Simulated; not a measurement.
# Dielectric function and optical constants of GaAs, part 2 of 2

Aim: the dielectric function of GaAs, and the optical constants that follow from it.

DFT, PBE, plane-wave PAW, default files, scalar-relativistic, independent-particle optical response without local fields.

So far, electronic dielectric constant ε∞, mean over x, y and z (by symmetry where fewer were run): step 3 (spectrum) 14.2.

**4. Static response with local fields**

A static field by perturbation theory: the induced potential is included, and the Born charges come with it.

This step: DFT, PBE, plane-wave PAW, default files, scalar-relativistic, static field response by perturbation theory with local fields.

The input, input.yaml:

```yaml
crystal:
  lattice:
    - [0.0, 2.82685, 2.82685]
    - [2.82685, 0.0, 2.82685]
    - [2.82685, 2.82685, 0.0]
  atoms:
    - { symbol: As, position: [0.75, 0.75, 0.75] }
    - { symbol: Ga, position: [0.0, 0.0, 0.0] }
kpoints:
  mp_grid: { grid: [7, 7, 7] }
scf:
  occupations: { method: fixed }
hamiltonian:
  xc: pbe
  pseudopotentials: { kind: paw }
dielectric: {}
```

Run with:

```sh
dft run input.yaml --threads 4 --pin off --max-ram 8192MiB --backend cpu --events-out ev --progress --plain --runs-dir out
```

Numbers of over 12 decimals in the logs are rounded to 6 here.

What it wrote:

```text
[...]
Crystal: 2 atoms, lattice volume = 45.179 Å³
Basis set: ecut = 420 eV, 893 PW (Γ), exchange–correlation on 54×54×54 points (8 copies of the dense FFT grid, shifted against one another)
Bands: 18, of which v1, the nominal top of the filled ones, is band 14 counted from 1 (13 counted from 0)
Symmetry: 24 space group operations
k-points: 64 of 343 (irreducible under 4 space group operations, time reversal used)
[...]
SCF iter   1: F=—  HF=-8639.829308 eV  |F-HF|=—  |Δ(HF+E_count)|=         —  Δρ=1.66e-3  dr2=2.06e-3  ethr=1.77e-3  ⟨swp⟩=4.8  Hψ=4817  notcnv=0  defer=114
[...]
SCF iter   7: F=-8639.828241 eV  HF=-8639.828241 eV  |F-HF|=1.06e-10  |Δ(HF+E_count)|=   1.15e-8  Δρ=3.16e-7  dr2=3.73e-11  ethr=1.00e-12  ⟨swp⟩=3.0  Hψ=4674  notcnv=0
SCF 1 converged in 7 iterations: F = -8639.828241 eV  dr2 = 3.73e-11
[...]
DFPT response loops at Γ: preconditioner auto → none (the input reference at scf.mixing.eps_inf says where Resta's filter doesn't serve); β = 0.50; Broyden in place of MSR1
── the response to a field inside a basis, on 10×10×10 k-points: an SCF that follows is theirs, and a resumed run solves both again ──
Bands: 15, of which v1, the nominal top of the filled ones, is band 14 counted from 1 (13 counted from 0)
k-points: 110
[...]
Eigensolver: Dense (110 Hₖ)
SCF iter   1: F=—  HF=-8639.836234 eV  |F-HF|=—  |Δ(HF+E_count)|=         —  Δρ=3.11e-4  dr2=6.14e-5  ethr=1.00e-1
[...]
SCF iter   4: F=-8639.836220 eV  HF=-8639.836220 eV  |F-HF|=8.10e-8  |Δ(HF+E_count)|=   1.91e-7  Δρ=1.10e-5  dr2=4.85e-8  ethr=3.82e-9
SCF 1 converged in 4 iterations: F = -8639.836220 eV  dr2 = 4.85e-8
[...]
SCF converged after 7 iterations
Free energy (F): -8639.828241 eV
[...]
Internal energy: -8639.828241 eV  (E = F + TS)
E sigma→0 (E₀):  -8639.828241 eV
Fermi energy:    8.186369 eV
[...]
--- Band table (eV; the first three rows and the last of 64) ---
  k-point 0: bands = [... 10 lower, -4.5414, 8.1864, 8.1864, 8.1864, 8.7012, 11.9238, 11.9238, 11.9238]
  k-point 1: bands = [... 10 lower, -4.3039, 5.9024, 7.8905, 7.8905, 9.8150, 12.3563, 12.3563, 12.5737]
  k-point 2: bands = [... 10 lower, -3.6593, 3.4901, 7.3937, 7.3937, 9.5334, 12.8585, 12.8585, 14.7254]
  k-point 63: bands = [... 10 lower, -2.5671, 2.1091, 4.4561, 6.6411, 10.7526, 14.0698, 14.4490, 14.7052]
--- Dielectric response (ions clamped): 3 representative field directions + reference, inside a basis on a mesh of 1000 k-points (Σ response iterations 15) ---
  ε∞ (high-frequency dielectric tensor):
       13.671630    -0.000000     0.000000
       -0.000000    13.671630     0.000000
        0.000000     0.000000    13.671630
  Born effective charges Z* (e; rows j = field, columns β = displacement):
    site 0:
        -2.11823   -0.00000   -0.00000
         0.00000   -2.11823   -0.00000
        -0.00000    0.00000   -2.11823
    site 1:
         2.11823    0.00000    0.00000
        -0.00000    2.11823    0.00000
         0.00000   -0.00000    2.11823
  Z* charge neutrality: 2.336e-4 e pre-enforcement
  solved inside a basis spanned on kpoints, on 10×10×10 k-points transformed towards the longest dipole: ε∞ is read to err by 3.9e-2, Z* by 1.6e-2 e (field_mesh: kpoints solves on kpoints); Z* is corrected for what the basis lacks
```

Elapsed: 11 s, on 4 threads of Intel Xeon Platinum 8488C (Sapphire Rapids), shared host; peak memory 0.71 GiB; 39 s of CPU time.

This step gave:

- electronic dielectric constant ε∞, mean over x, y and z (by symmetry where fewer were run): 13.67

ε∞ with local fields:

```
13.67  0.00  0.00
 0.00 13.67  0.00
 0.00  0.00 13.67
```

Diagonal elements. Born, by row:

```tsv
atom	Z*xx (e)	Z*yy (e)	Z*zz (e)
As1	-2.118	-2.118	-2.118
Ga2	2.118	2.118	2.118
```

Mean Born charges are As -2.12 and Ga +2.12, against formal valences of -3 and +3. They fall short of the ionic values, as in covalent bonds.

**5. What came out**

| Property | Result |
| --- | --- |
| gap on the path | 0.515 eV |
| least direct gap on the path | 0.515 eV |
| electronic dielectric constant ε∞, mean over x, y and z (by symmetry where fewer were run) (independent particles) | 14.2 |
| absorption onset, first axis (α over 10⁴ cm⁻¹, or the direct gap if that lies higher) | 0.699 eV |
| main peak of Im epsilon, first axis | 4.24 eV |
| centre of weight of the strongest loss peak in the window, first axis | 15.8 eV |
| photocurrent from vertical transitions in a film 500 nm thick on a perfect mirror (two passes), AM1.5G, no front reflection, all carriers collected | 58.7 mA/cm² |
| electronic dielectric constant ε∞, mean over x, y and z (by symmetry where fewer were run) (static response with local fields) | 13.7 |

**Reading.** At this level (PBE, independent particles) GaAs has ε∞ = 14.2 (13.7 with local fields) and n = 3.91 at 1550 nm; absorption sets in near 0.7 eV, and Im ε peaks at 4.2 eV. The gap on the path is direct, 0.51 eV. The absorption coefficient passes 10⁴ cm⁻¹ at 0.70 eV, in the infrared, so it absorbs across the visible. The strongest loss structure up to 20 eV has its centre of weight at 15.8 eV; a free-electron gas of the 10.4 electrons in the f-sum would put its plasmon at 17.8 eV. Distinct maxima of Im ε, read by a parabola through the highest points, lie at 2.26 eV (17), 4.24 eV (39) and 5.71 eV (12). The f-sum over the summed bands holds 10.4 of the cell's 28 electrons outside the frozen cores, 20 of which lie in bands more than 12 eV below the Fermi level, whose transitions come at higher energies. Up to 20 eV the strength has a mean oscillator energy of 4.3 eV, close to the main peak. A polished face would reflect 46 % of daylight and look faintly yellow-green (CIE x = 0.319, y = 0.345 under D65). With local fields and the functional's kernel the static response is 13.7 against 14.2 for independent particles (-4 %). In the base spectrum excitons and phonon-assisted transitions are missing, and so are local fields; PBE gaps are as a rule too small, which pulls the onset down and ε∞ up. In the base run ε includes the program's bounded estimate of what the bands above those summed add.

Calculation against experiment:

| quantity | measured | PBE |
| --- | --- | --- |
| band gap (direct gap) (eV) | 1.418 | 0.51 (-0.90 eV) |

Measured values from arxiv:0805.2212 (2008).

How well it matches: The band gap is off by -0.90 eV: a clear miss. Local and semilocal functionals usually give gaps below the measured ones. An optical gap can lie under the band gap by the exciton's binding. Zero-point and thermal motion shift the measured gap. No cell relaxation is part of this session.

[Logs are printed without paths, hosts, clocks, repeated set-up lines and the standing remarks that a program may print on its own settings, such as how far it seeks lower states.]

[Hosts, paths, dates, database ids (printed as entryN), source tags and the programs' standing remarks are cut or masked in the printed files.]
